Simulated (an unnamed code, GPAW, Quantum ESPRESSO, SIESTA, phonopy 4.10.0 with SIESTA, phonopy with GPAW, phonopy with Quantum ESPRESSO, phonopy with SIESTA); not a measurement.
# NaI (Fm-3m): modes at Γ in several programs, part 2 of 2

Aim: the zone-centre modes of NaI (Fm-3m) from the forces on displaced atoms, in more than one program.

Quantum ESPRESSO 7.5; DFT LDA, plane waves, GBRV ultrasoft pseudopotentials (first level; the others are named where they enter).

So far, highest optical zone-centre mode (no LO-TO term) (cm⁻¹): step 5 (from forces to phonons, Quantum ESPRESSO LDA (own cell)) 132; step 8 (from forces to phonons, GPAW LDA (own cell)) 130.

## Step 11: Displaced cells, SIESTA LDA DZP (own cell)

File forces.py:

```python
import os
import numpy as np
from ase.io import read, write
from ase.units import Rydberg
from ase.calculators.siesta import Siesta
from ase.calculators.siesta.parameters import Species
from glob import glob

def calculator(label):
    return Siesta(label='siesta', directory=label, command='mpirun -n 4 siesta < PREFIX.fdf > PREFIX.out', xc='PW92', basis_set='DZP',
                  energy_shift=0.005 * Rydberg, mesh_cutoff=800 * Rydberg, spin='non-polarized', pseudo_path=os.path.abspath('pseudo'), symlink_pseudos=True,
                  species=[Species(symbol=e, basis_set='DZP', pseudopotential=e + '.psml') for e in ['Na', 'I']],
                  fdf_arguments={'kgrid.MonkhorstPack': ['6 0 0 0.0', '0 6 0 0.0', '0 0 6 0.0'], 'SCF.DM.Tolerance': 1e-6, 'MaxSCFIterations': 200, 'SCF.MustConverge': True,
                                 'ElectronicTemperature': '0.01 eV', 'SCF.Mixer.Weight': 0.2, 'SCF.Mixer.History': 8, 'Diag.ParallelOverK': True,
                                 'Grid.CellSampling': ['0.5 0.5 0.0', '0.5 0.0 0.5', '0.0 0.5 0.5']})

forces = []
for name in sorted(glob('POSCAR-*')):
    atoms = read(name, format='vasp')
    atoms.calc = calculator(name.replace('POSCAR', 'disp'))
    forces.append(atoms.get_forces())
    print(name, 'energy', round(atoms.get_potential_energy(), 6), 'eV  largest force', round(float(abs(forces[-1]).max()), 5), 'eV/A', flush=True)
np.save('forces.npy', np.array(forces))
```

File POSCAR:

```
Na I 
 1.0000000000000000
     0.0000000000000000    3.1389083999999974    3.1389083999999983
     3.1389083999999992    0.0000000000000000    3.1389083999999983
     3.1389083999999992    3.1389083999999978    0.0000000000000000
 Na  I  
   1   1
Direct
  0.0000000000000000  0.0000000000000000  0.0000000000000000
  0.4999999999999999  0.5000000000000001  0.4999999999999999
```

File displace.py:

```python
import phonopy
from phonopy.interface.calculator import read_crystal_structure, write_supercells_with_displacements

cell, info = read_crystal_structure('POSCAR', interface_mode='vasp')
ph = phonopy.Phonopy(cell, supercell_matrix=[1, 1, 1], primitive_matrix='P')
ph.generate_displacements(distance=0.02)
write_supercells_with_displacements('vasp', ph.supercell, ph.supercells_with_displacements)
ph.save('phonopy_disp.yaml')
print(len(ph.supercells_with_displacements), 'displaced supercells of', len(ph.supercell), 'atoms')
```

Started as:

```
python displace.py
python forces.py
```

Numbers from this step:

```
net force left over, by displaced cell : 1.00e-4, 1.00e-5 eV/Å
```

The largest force component is 0.020 eV/Å.

## Step 12: From forces to phonons, SIESTA LDA DZP (own cell)

File phonons.py:

```python
import numpy as np
import phonopy

ph = phonopy.load('phonopy_disp.yaml', produce_fc=False, is_nac=False)
f = np.load('forces.npy')
ph.forces = f - f.mean(axis=1, keepdims=True)
ph.produce_force_constants()
ph.symmetrize_force_constants()
ph.run_qpoints([[0, 0, 0]])
print('THz', np.round(ph.qpoints.frequencies[0], 3))
ph.set_irreps([0, 0, 0], degeneracy_tolerance=0.05)
ph.show_irreps()
```

Started as:

```
python phonons.py
```

Numbers from this step:

```
highest optical zone-centre mode (no LO-TO term) : 140.2 cm⁻¹
lowest optical zone-centre mode                  : 140.2 cm⁻¹
```

No LO-TO term; unit eigenvectors of the mass-weighted matrix. The modes at Γ (shares of kinetic energy by element, %):

```
mode  frequency (cm⁻¹)  symmetry  Na %  I %
   1               0.0       T1u    15   85
   2               0.0       T1u    15   85
   3               0.0       T1u    15   85
   4             140.2       T1u    85   15
   5             140.2       T1u    85   15
   6             140.2       T1u    85   15
```

The highest optical mode goes from 132 cm⁻¹ in the first level to 140 cm⁻¹, in a cell 0.7 % larger.

## Step 13: Side by side: Quantum ESPRESSO LDA GBRV ultrasoft 45 (own cell) and SIESTA LDA DZP (own cell)

Worked out from the results:

* root-mean-square difference: 8.67 cm⁻¹
* largest difference: 8.67 cm⁻¹

Optical modes, paired by symmetry label. Frequencies side by side, by row:

```
q (reciprocal lattice)  mode  Quantum ESPRESSO LDA GBRV ultrasoft 45 (own cell) (cm⁻¹)  SIESTA LDA DZP (own cell) (cm⁻¹)
                 0 0 0     4                                                     131.5                             140.2
                 0 0 0     5                                                     131.5                             140.2
                 0 0 0     6                                                     131.5                             140.2
```

The largest difference on the solved modes is 8.7 cm⁻¹, 6.6 % of the first level's highest frequency, on a mode that goes from 132 to 140 cm⁻¹.

## Step 14: The ladder

Results are set side by side.

Optical modes at the zone centre, no LO-TO term. Levels:

```
                                            level  volume (Å³/atom)  highest (cm⁻¹)  median (cm⁻¹)  lowest optical (cm⁻¹)  imaginary modes
Quantum ESPRESSO LDA GBRV ultrasoft 45 (own cell)             30.72           131.5          131.5                  131.5                0
                          GPAW LDA 650 (own cell)             30.76           130.5          130.5                  130.5                0
                        SIESTA LDA DZP (own cell)             30.93           140.2          140.2                  140.2                0
```

The highest mode spans 130.5 to 140.2 cm⁻¹ over the rows.

## Step 15: Summary of results

```json
{
 "space group after relaxation": "Fm-3m",
 "highest and lowest optical mode, Quantum ESPRESSO LDA GBRV ultrasoft 45 (own cell)": "132 and 132 cm⁻¹",
 "highest and lowest optical mode, GPAW LDA 650 (own cell)": "130 and 130 cm⁻¹",
 "highest and lowest optical mode, SIESTA LDA DZP (own cell)": "140 and 140 cm⁻¹",
 "highest optical zone-centre mode (no LO-TO term) (first level)": "131.5 cm⁻¹"
}
```

With Quantum ESPRESSO LDA the optical modes of NaI at the zone centre lie at 132 cm⁻¹, so it is stable at Γ. Without the LO-TO term the highest polar mode is the transverse one. Each in its own relaxed cell, GPAW LDA 650 misses Quantum ESPRESSO LDA GBRV ultrasoft 45 by 0.78 %, and SIESTA LDA DZP, the farthest, misses it by 6.6 % of its highest frequency (root mean square). GPAW LDA 650 (own cell) and SIESTA LDA DZP (own cell) stand 7.4 % apart by the same measure. Where modes are paired by rank, a crossing of modes can hide larger changes than these shares show. No row of the table has an imaginary mode at the zone centre; other wavevectors were not solved. No LO-TO term was added to the displaced-cell results, so polar modes near Γ lack their splitting. These are harmonic frequencies at zero temperature: anharmonic shifts and linewidths and thermal expansion are left out. Spin-orbit coupling is left out, which can matter for the heavy elements here. The unnamed code's run uses PAW files made for PBE under another functional.

[Host names and launcher messages were left out of these logs when they were recorded.]

[Logs are printed without paths, hosts, clocks, repeated set-up lines and the standing remarks that a program may print on its own settings, such as how far it seeks lower states.]

[Hosts, paths, dates, database ids (printed as entryN), source tags and the programs' standing remarks are cut or masked in the printed files.]
